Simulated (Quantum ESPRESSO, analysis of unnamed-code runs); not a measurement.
# AlN (P6_3mc):B_Al (0), modes by finite differences (Quantum ESPRESSO)

Aim: the highest vibrational modes at B_Al in AlN (P6_3mc), charge 0, from forces under small displacements. Model: a cell of 72 host atoms with 1 Al taken out and 1 B put in.

Main program and level: Quantum ESPRESSO 7.5; Quantum ESPRESSO plane-wave DFT, PBE, GBRV 1.5 PBE potentials; relaxation and finite-displacement force constants of a defect supercell.

## Step 1: Starting point

The cell holds 72 atoms: 35 Al, 36 N and 1 B. Cell: a = 9.397 Å, b = 9.397 Å, c = 10.048 Å, α = 90.0°, β = 90.0°, γ = 120.0°. It derives from AlN. Nearest the centre at fractional (0.444, 0.556, 0.500): B34 at 0.03 Å, N35 at 1.89 Å, N40 at 1.92 Å, N43 at 1.92 Å, N11 at 1.93 Å, Al13 at 3.08 Å, Al41 at 3.09 Å, Al45 at 3.10 Å.

The host's cell was relaxed beforehand at this level; the supercell's shortest repeat is 9.4 Å, and it is sampled at the zone centre.

## Step 2: Relaxation

Harmonic modes want a structure without forces; the start is slightly displaced and has no symmetry.

pw.in

```
&CONTROL
  calculation = 'relax'
  prefix = 'pwscf'
  outdir = './tmp'
  pseudo_dir = './pseudo'
  tprnfor = .true.
  disk_io = 'low'
  nstep = 90
  forc_conv_thr = 0.00047
  etot_conv_thr = 0.0001
/
&SYSTEM
  ibrav = 0
  nat = 72
  ntyp = 3
  ecutwfc = 45
  ecutrho = 360
  nbnd = 152
  occupations = 'smearing'
  smearing = 'fd'
  degauss = 0.00073499
  nosym = .true.
/
&ELECTRONS
  conv_thr = 7d-08
  electron_maxstep = 100
  mixing_beta = 0.5
/
&IONS
  ion_dynamics = 'bfgs'
/
ATOMIC_SPECIES
Al    26.9815 al_pbe_v1.uspp.F.UPF
N     14.0070 n_pbe_v1.2.uspp.F.UPF
B     10.8100 b_pbe_v1.4.uspp.F.UPF
CELL_PARAMETERS angstrom
   9.3970839448    0.0000000002    0.0000000000
  -4.6985421224    8.1381134997    0.0000000000
   0.0000000000    0.0000000000   10.0476192050
ATOMIC_POSITIONS crystal
Al     0.2224995077    0.1116617515    0.2492384441
Al     0.1092704920    0.2213841837    0.4981672819
N      0.2235533553    0.1135813666    0.4396174873
N      0.1105721165    0.2231250899    0.1908850913
[... 3 atom lines left out ...]
N      0.1095677828    0.2198860926    0.6907572661
Al     0.2223001621    0.4440998961    0.2458904542
Al     0.1102065290    0.5554661607    0.4998168600
N      0.2193394672    0.4435638585    0.4388914757
[... 1 atom line left out ...]
Al     0.2229853553    0.4460745322    0.7487764502
[... 2 atom lines left out ...]
N      0.1094334941    0.5571395528    0.6905304805
[... 2 atom lines left out ...]
N      0.2225502447    0.7790365025    0.4402529948
[... 1 atom line left out ...]
Al     0.2221195019    0.7769238179    0.7498376999
[... 4 atom lines left out ...]
Al     0.4452433409    0.2216191104    0.4990974584
[... 1 atom line left out ...]
N      0.4442846390    0.2228721081    0.1901720008
[... 3 atom lines left out ...]
N      0.4461189132    0.2222122710    0.6912232242
Al     0.5538144781    0.4450834367    0.2471273974
B      0.4409149674    0.5549943513    0.4983042082
N      0.5578861685    0.4485819316    0.4391106259
N      0.4436377778    0.5559341529    0.1910883130
Al     0.5550841870    0.4440648769    0.7506964027
[... 2 atom lines left out ...]
N      0.4439707855    0.5573472496    0.6906400466
Al     0.5551534257    0.7766884056    0.2494706305
Al     0.4402128678    0.8868035035    0.5001893823
N      0.5529380787    0.7793382277    0.4377455663
N      0.4448731783    0.8873304876    0.1915152467
Al     0.5543482552    0.7749451148    0.7515125449
[... 2 atom lines left out ...]
N      0.4435306810    0.8887945369    0.6891679929
[... 9 atom lines left out ...]
Al     0.7780067105    0.5545615351    0.4994343631
[... 1 atom line left out ...]
N      0.7772371255    0.5560931758    0.1903018525
[... 3 atom lines left out ...]
N      0.7756045736    0.5530083409    0.6917698426
Al     0.8903018961    0.7775184259    0.2504566755
Al     0.7797911581    0.8904209117    0.5010232271
N      0.8895577982    0.7805701431    0.4384912704
N      0.7796084960    0.8897992952    0.1916565160
[... 3 atom lines left out ...]
N      0.7746487090    0.8893668245    0.6904185612
K_POINTS gamma
```

Started as:

```bash
$ OMP_NUM_THREADS=1 mpirun -n 4 pw.x -in pw.in > pw.out
```

The program printed:

```text
[shortened: banners, details of potentials and solvers, and blank lines are left out]
     gamma-point specific algorithms are used
     one sub-group per band group will be used
     scalapack distributed-memory algorithm (size of sub-group:  2*  2 procs)
     bravais-lattice index     =            0
     lattice parameter (alat)  =      17.7579  a.u.
     unit-cell volume          =    5185.3326 (a.u.)^3
     number of atoms/cell      =           72
     number of atomic types    =            3
     number of electrons       =       288.00
     number of Kohn-Sham states=          152
     kinetic-energy cutoff     =      45.0000  Ry
     charge density cutoff     =     360.0000  Ry
     scf convergence threshold =      7.0E-08
     mixing beta               =       0.5000
     number of iterations used =            8  plain     mixing
     energy convergence thresh.=      1.0E-04
     force convergence thresh. =      4.7E-04
     Exchange-correlation=  SLA  PW   PBX  PBC
                           (   1   4   3   4   0   0   0)
     nstep                     =           90
     crystal axes: (cart. coord. in units of alat)
               a(1) = (   1.000000   0.000000   0.000000 )
               a(2) = (  -0.500000   0.866025   0.000000 )
               a(3) = (   0.000000   0.000000   1.069227 )
     PseudoPot. # 1 for Al read from file:
     al_pbe_v1.uspp.F.UPF
     Pseudo is Ultrasoft + core correction, Zval =  3.0
[...]
PseudoPot. # 2 for N  read from file:
     n_pbe_v1.2.uspp.F.UPF
     Pseudo is Ultrasoft + core correction, Zval =  5.0
     PseudoPot. # 3 for B  read from file:
     b_pbe_v1.4.uspp.F.UPF
     Pseudo is Ultrasoft + core correction, Zval =  3.0
     atomic species   valence    mass     pseudopotential
     Al                3.00    26.98150     Al( 1.00)
     N                 5.00    14.00700     N ( 1.00)
     B                 3.00    10.81000     B ( 1.00)
     No symmetry found
     site n.     atom                  positions (alat units)
         1        Al     tau(   1) = (   0.1666686   0.0967019   0.2664926  )
         2        Al     tau(   2) = (  -0.0014216   0.1917243   0.5326541  )
         3        N      tau(   3) = (   0.1667627   0.0983643   0.4700510  )
         4        N      tau(   4) = (  -0.0009904   0.1932320   0.2040996  )
[...]
number of k points=     1  Fermi-Dirac smearing, width (Ry)=  0.0007
                       cart. coord. in units 2pi/alat
        k(    1) = (   0.0000000   0.0000000   0.0000000), wk =   2.0000000
     Dense  grid:   299182 G-vectors     FFT dimensions: ( 108, 108, 120)
     Smooth grid:   105677 G-vectors     FFT dimensions: (  75,  75,  81)
     starting charge     287.9131, renormalised to     288.0000
     Self-consistent Calculation
     iteration #  1     ecut=    45.00 Ry     beta= 0.50
     total energy              =    -966.34100209 Ry
     estimated scf accuracy    <      21.82936135 Ry
     iteration #  2     ecut=    45.00 Ry     beta= 0.50
     total energy              =    -972.76080671 Ry
     estimated scf accuracy    <       2.31009119 Ry
     iteration #  3     ecut=    45.00 Ry     beta= 0.50
     total energy              =    -972.87226802 Ry
     estimated scf accuracy    <       0.25519682 Ry
[...]
[... 80 further cycles ...]
[...]
estimated scf accuracy    <       0.00000015 Ry
     iteration #  4     ecut=    45.00 Ry     beta= 0.50
     total energy              =    -973.09666890 Ry
     estimated scf accuracy    <       0.00000002 Ry
     iteration #  5     ecut=    45.00 Ry     beta= 0.50
     total energy              =    -973.09666890 Ry
     estimated scf accuracy    <          3.3E-09 Ry
     iteration #  6     ecut=    45.00 Ry     beta= 0.50
     End of self-consistent calculation
          k = 0.0000 0.0000 0.0000 ( 13218 PWs)   bands (ev):
    -8.2541  -7.4901  -7.3353  -7.1544  -6.9950  -6.9949  -6.9922  -6.9412
    -6.9409  -6.5484  -6.3599  -6.3596  -6.3573  -6.3568  -6.3567  -6.3471
    -6.3436  -6.3434  -6.3272  -6.2610  -6.2606  -6.1020  -5.7747  -5.7589
    -5.7326  -5.7324  -5.7289  -5.7017  -5.6846  -5.6845  -5.5975  -5.5908
[...]
the Fermi energy is     7.4395 ev
!    total energy              =    -973.09666890 Ry
     estimated scf accuracy    <          3.0E-10 Ry
     smearing contrib. (-TS)   =       0.00000000 Ry
     internal energy E=F+TS    =    -973.09666890 Ry
     The total energy is F=E-TS. E is the sum of the following terms:
     one-electron contribution =     -52.91865753 Ry
     hartree contribution      =     209.16481887 Ry
     xc contribution           =    -353.76005876 Ry
     ewald contribution        =    -775.58277148 Ry
     convergence has been achieved in   6 iterations
     Forces acting on atoms (cartesian axes, Ry/au):
     atom    1 type  1   force =    -0.00006372   -0.00016615   -0.00002147
     atom    2 type  1   force =     0.00010537    0.00007261   -0.00011824
     atom    3 type  2   force =     0.00005484   -0.00004901   -0.00005838
     atom    4 type  2   force =     0.00010153    0.00013981    0.00013194
[...]
Total force =     0.001965     Total SCF correction =     0.000033
     Energy error            =      1.2E-05 Ry
     Gradient error          =      5.0E-04 Ry/Bohr
     number of scf cycles    =  13
     number of bfgs steps    =  12
     energy             old  =    -973.0966572668 Ry
     energy             new  =    -973.0966689010 Ry
     CASE: energy            _new < energy            _old
     new trust radius        =       0.0013477252 bohr
     new conv_thr            =       0.0000000007 Ry
ATOMIC_POSITIONS (crystal)
Al               0.2220385381        0.1115964050        0.2492726531
Al               0.1158245922        0.2256730701        0.4996059226
N                0.2214058601        0.1105827672        0.4400600120
N                0.1118044235        0.2246780357        0.1921484888
[...]
Self-consistent Calculation
     iteration #  1     ecut=    45.00 Ry     beta= 0.50
     total energy              =    -973.09667346 Ry
     estimated scf accuracy    <       0.00000230 Ry
     iteration #  2     ecut=    45.00 Ry     beta= 0.50
     total energy              =    -973.09667379 Ry
     estimated scf accuracy    <       0.00000025 Ry
     iteration #  3     ecut=    45.00 Ry     beta= 0.50
     total energy              =    -973.09667384 Ry
     estimated scf accuracy    <       0.00000006 Ry
     iteration #  4     ecut=    45.00 Ry     beta= 0.50
     total energy              =    -973.09667385 Ry
     estimated scf accuracy    <          6.3E-09 Ry
     iteration #  5     ecut=    45.00 Ry     beta= 0.50
     total energy              =    -973.09667385 Ry
     estimated scf accuracy    <          1.1E-09 Ry
     iteration #  6     ecut=    45.00 Ry     beta= 0.50
     End of self-consistent calculation
          k = 0.0000 0.0000 0.0000 ( 13218 PWs)   bands (ev):
    -8.2540  -7.4903  -7.3354  -7.1540  -6.9947  -6.9946  -6.9930  -6.9410
    -6.9408  -6.5487  -6.3593  -6.3592  -6.3585  -6.3568  -6.3567  -6.3474
    -6.3430  -6.3430  -6.3274  -6.2611  -6.2610  -6.1019  -5.7751  -5.7579
    -5.7328  -5.7327  -5.7294  -5.7015  -5.6846  -5.6844  -5.5976  -5.5906
[...]
the Fermi energy is     7.4392 ev
!    total energy              =    -973.09667385 Ry
     estimated scf accuracy    <          8.2E-11 Ry
     smearing contrib. (-TS)   =       0.00000000 Ry
     internal energy E=F+TS    =    -973.09667385 Ry
     The total energy is F=E-TS. E is the sum of the following terms:
     one-electron contribution =     -52.91263518 Ry
     hartree contribution      =     209.16181114 Ry
     xc contribution           =    -353.76004568 Ry
     ewald contribution        =    -775.58580413 Ry
     convergence has been achieved in   6 iterations
     Forces acting on atoms (cartesian axes, Ry/au):
     atom    1 type  1   force =    -0.00004952   -0.00001261    0.00005012
     atom    2 type  1   force =     0.00008622    0.00001181    0.00000034
     atom    3 type  2   force =     0.00006088   -0.00012254    0.00001657
     atom    4 type  2   force =     0.00005131    0.00002021    0.00007337
[...]
Total force =     0.001405     Total SCF correction =     0.000012
     Energy error            =      4.9E-06 Ry
     Gradient error          =      3.1E-04 Ry/Bohr
     bfgs converged in  14 scf cycles and  13 bfgs steps
     (criteria: energy <  1.0E-04 Ry, force <  4.7E-04 Ry/Bohr)
     End of BFGS Geometry Optimization
     Final energy             =    -973.0966738500 Ry
Begin final coordinates
ATOMIC_POSITIONS (crystal)
Al               0.2220385381        0.1115964050        0.2492726531
Al               0.1158245922        0.2256730701        0.4996059226
N                0.2214058601        0.1105827672        0.4400600120
N                0.1118044235        0.2246780357        0.1921484888
[...]
End final coordinates
   JOB DONE.
```

The job ended after 4 min (4 MPI ranks of Arm Neoverse V1, shared host; peak memory 1.3 GiB; 16 min of CPU time).

The steps of the relaxation:

| step | energy less that of the first step (eV) |
| --- | --- |
| 0 | 0.0000 |
| 1 | -0.8253 |
| 2 | -1.3909 |
| 3 | -1.7982 |
| 4 | -1.8573 |
| 5 | -1.9066 |
| 6 | -1.9188 |
| 7 | -1.9260 |
| 8 | -1.9298 |
| 9 | -1.9314 |
| 10 | -1.9321 |
| 11 | -1.9324 |
| 12 | -1.9326 |
| 13 | -1.9327 |

The atoms that moved most (Å):

| atom | dx | dy | dz | length |
| --- | --- | --- | --- | --- |
| N43 | 0.027 | -0.216 | 0.106 | 0.242 |
| N11 | 0.194 | 0.110 | 0.094 | 0.242 |
| N40 | 0.008 | -0.015 | -0.226 | 0.227 |
| N35 | -0.184 | 0.069 | 0.092 | 0.217 |
| Al45 | -0.007 | 0.003 | -0.091 | 0.091 |
| Al9 | 0.033 | 0.027 | 0.077 | 0.088 |
| Al37 | -0.019 | 0.012 | -0.082 | 0.086 |
| N15 | 0.026 | 0.005 | -0.068 | 0.073 |

From the first step to the last the energy fell by 1.933 eV, and the largest move was 0.24 Å (N43 and 1 other atom alike).

## Step 3: Displaced atoms

Forces at +u and −u give one row of force constants by a central difference; the threshold is tighter, since small differences of forces are read.

5 atoms, the light atom and those nearest to it (N11, B34, N35, N40 and N43) are moved by ±0.015 Å along x, y and z, one at a time: 30 runs. The first:

pw.in

```
&CONTROL
  calculation = 'scf'
  prefix = 'pwscf'
  outdir = './tmp'
  pseudo_dir = './pseudo'
  tprnfor = .true.
  disk_io = 'low'
/
&SYSTEM
  ibrav = 0
  nat = 72
  ntyp = 3
  ecutwfc = 45
  ecutrho = 360
  nbnd = 152
  occupations = 'smearing'
  smearing = 'fd'
  degauss = 0.00073499
  nosym = .true.
/
&ELECTRONS
  conv_thr = 1d-09
  electron_maxstep = 100
  mixing_beta = 0.5
  startingpot = 'file'
  startingwfc = 'file'
/
ATOMIC_SPECIES
Al    26.9815 al_pbe_v1.uspp.F.UPF
N     14.0070 n_pbe_v1.2.uspp.F.UPF
B     10.8100 b_pbe_v1.4.uspp.F.UPF
CELL_PARAMETERS angstrom
   9.3970839448    0.0000000002    0.0000000000
  -4.6985421224    8.1381134997    0.0000000000
   0.0000000000    0.0000000000   10.0476192050
ATOMIC_POSITIONS crystal
Al     0.2220385381    0.1115964050    0.2492726531
Al     0.1158245922    0.2256730701    0.4996059226
[... 8 atom lines left out ...]
N      0.2483334024    0.4570850815    0.4482638049
[... 22 atom lines left out ...]
B      0.4438792233    0.5555927786    0.5032505346
N      0.5425253771    0.4570697263    0.4482484311
[... 1 atom line left out ...]
Al     0.5538329466    0.4456005824    0.7424868462
[... 2 atom lines left out ...]
N      0.4438311879    0.5554500804    0.6681289119
[... 2 atom lines left out ...]
N      0.5425110518    0.7527770041    0.4482938749
[... 28 atom lines left out ...]
N      0.7777899814    0.8887754945    0.6901228260
K_POINTS gamma
```

The program printed:

```text
[shortened: banners, details of potentials and solvers, and blank lines are left out]
[banner, memory and clock lines left out]
     gamma-point specific algorithms are used
     one sub-group per band group will be used
     bravais-lattice index     =            0
     lattice parameter (alat)  =      17.7579  a.u.
     unit-cell volume          =    5185.3326 (a.u.)^3
     number of atoms/cell      =           72
     number of atomic types    =            3
     number of electrons       =       288.00
     number of Kohn-Sham states=          152
     kinetic-energy cutoff     =      45.0000  Ry
     charge density cutoff     =     360.0000  Ry
     scf convergence threshold =      1.0E-09
     mixing beta               =       0.5000
     number of iterations used =            8  plain     mixing
     Exchange-correlation=  SLA  PW   PBX  PBC
                           (   1   4   3   4   0   0   0)
     crystal axes: (cart. coord. in units of alat)
[...]
The initial density is read from file :
     ./tmp/pwscf.save/charge-density
     Self-consistent Calculation
     iteration #  1     ecut=    45.00 Ry     beta= 0.50
     total energy              =    -973.09304050 Ry
     estimated scf accuracy    <       0.01567456 Ry
     iteration #  2     ecut=    45.00 Ry     beta= 0.50
[...]
total energy              =    -973.09654793 Ry
     estimated scf accuracy    <          2.9E-09 Ry
     iteration #  9     ecut=    45.00 Ry     beta= 0.50
[...]
k = 0.0000 0.0000 0.0000 ( 13218 PWs)   bands (ev):
    -8.2542  -7.4916  -7.3355  -7.1547  -6.9963  -6.9944  -6.9936  -6.9410
[...]
the Fermi energy is     7.4387 ev
!    total energy              =    -973.09654793 Ry
     estimated scf accuracy    <          8.4E-10 Ry
[...]
convergence has been achieved in   9 iterations
     Forces acting on atoms (cartesian axes, Ry/au):
     atom    1 type  1   force =     0.00004835    0.00008155    0.00024539
[...]
Total force =     0.010545     Total SCF correction =     0.000045
```

Run time: 20 s. Hardware: 4 MPI ranks; peak memory 0.76 GiB.

Force on B34 when it is itself moved (eV/Å):

| move | Fx | Fy | Fz |
| --- | --- | --- | --- |
| −x | 0.2166 | 0.0035 | -0.0007 |
| +x | -0.2103 | 0.0033 | -0.0008 |
| −y | 0.0033 | 0.2111 | -0.0007 |
| +y | 0.0031 | -0.2160 | -0.0008 |
| −z | 0.0032 | 0.0006 | 0.2342 |
| +z | 0.0031 | 0.0004 | -0.2512 |

The 30 runs took 10 min together.

## Step 4: The modes

The force constants among the moved atoms are symmetrised, corrected on the diagonal by the sum over all atoms, weighted by the masses and diagonalised.

Frequencies (cm⁻¹): 434, 442, 442, 512, 512, 532, 533, 533, 567, 615, 615, 665, 729, 729, 732.

The highest, neighbours within 1.3 cm⁻¹ together:

| mode (cm⁻¹) | modes | mostly on | share |
| --- | --- | --- | --- |
| 732 | 1 | B34 | 0.56 |
| 729 | 2 | B34 and 4 N | 1.00 |
| 665 | 1 | 4 N atoms | 1.00 |
| 615 | 2 | 4 N atoms | 1.00 |
| 567 | 1 | 4 N atoms | 0.84 |
| 533 | 3 | 4 N atoms | 0.99 |
| 512 | 2 | 3 N atoms | 0.73 |

With one mass changed (modes that lie mostly on that atom and can be followed):

| atom | new mass (u) | mode (cm⁻¹) | with the new mass (cm⁻¹) | old over new |
| --- | --- | --- | --- | --- |
| B34 | 10.013 | 732 | 749 | 0.978 |
| B34 | 10.013 | 729 | 742 | 0.983 |
| B34 | 10.013 | 729 | 742 | 0.983 |

## Step 5: Summary of results

```
atoms displaced      : 5
highest modes        : 732, 729 (2 modes), 665, 615 (2 modes) cm⁻¹
highest mode lies on : B34, share 0.56
```

**Reading.** The highest mode lies at 732 cm⁻¹, with a share of 0.56 on B34. In the relaxed cell the nearest neighbours of B34 are N40 at 1.66 Å, N11 at 1.70 Å and N43 at 1.70 Å. A mass of 10.01 u on B34 moves the 732 cm⁻¹ mode to 749 cm⁻¹, a ratio of 0.978 against 0.962 for the atom alone on a fixed wall. The host's spectrum isn't part of this session; modes inside it are discrete here only because the other atoms are held. The runs told in this session's steps took 14 min of wall time together, on 4 MPI ranks. Limits: harmonic modes at zero temperature, one cell at the zone centre, and PBE's own bond lengths, which move frequencies by a few per cent; hydrogen in a bridge or a short hydrogen bond is strongly anharmonic, and modes on the outer displaced atoms depend on the cut.

[Logs are printed without paths, hosts, clocks, repeated set-up lines and the standing remarks that a program may print on its own settings, such as how far it seeks lower states.]

[Hosts, paths, dates, database ids (printed as entryN), source tags and the programs' standing remarks are cut or masked in the printed files.]
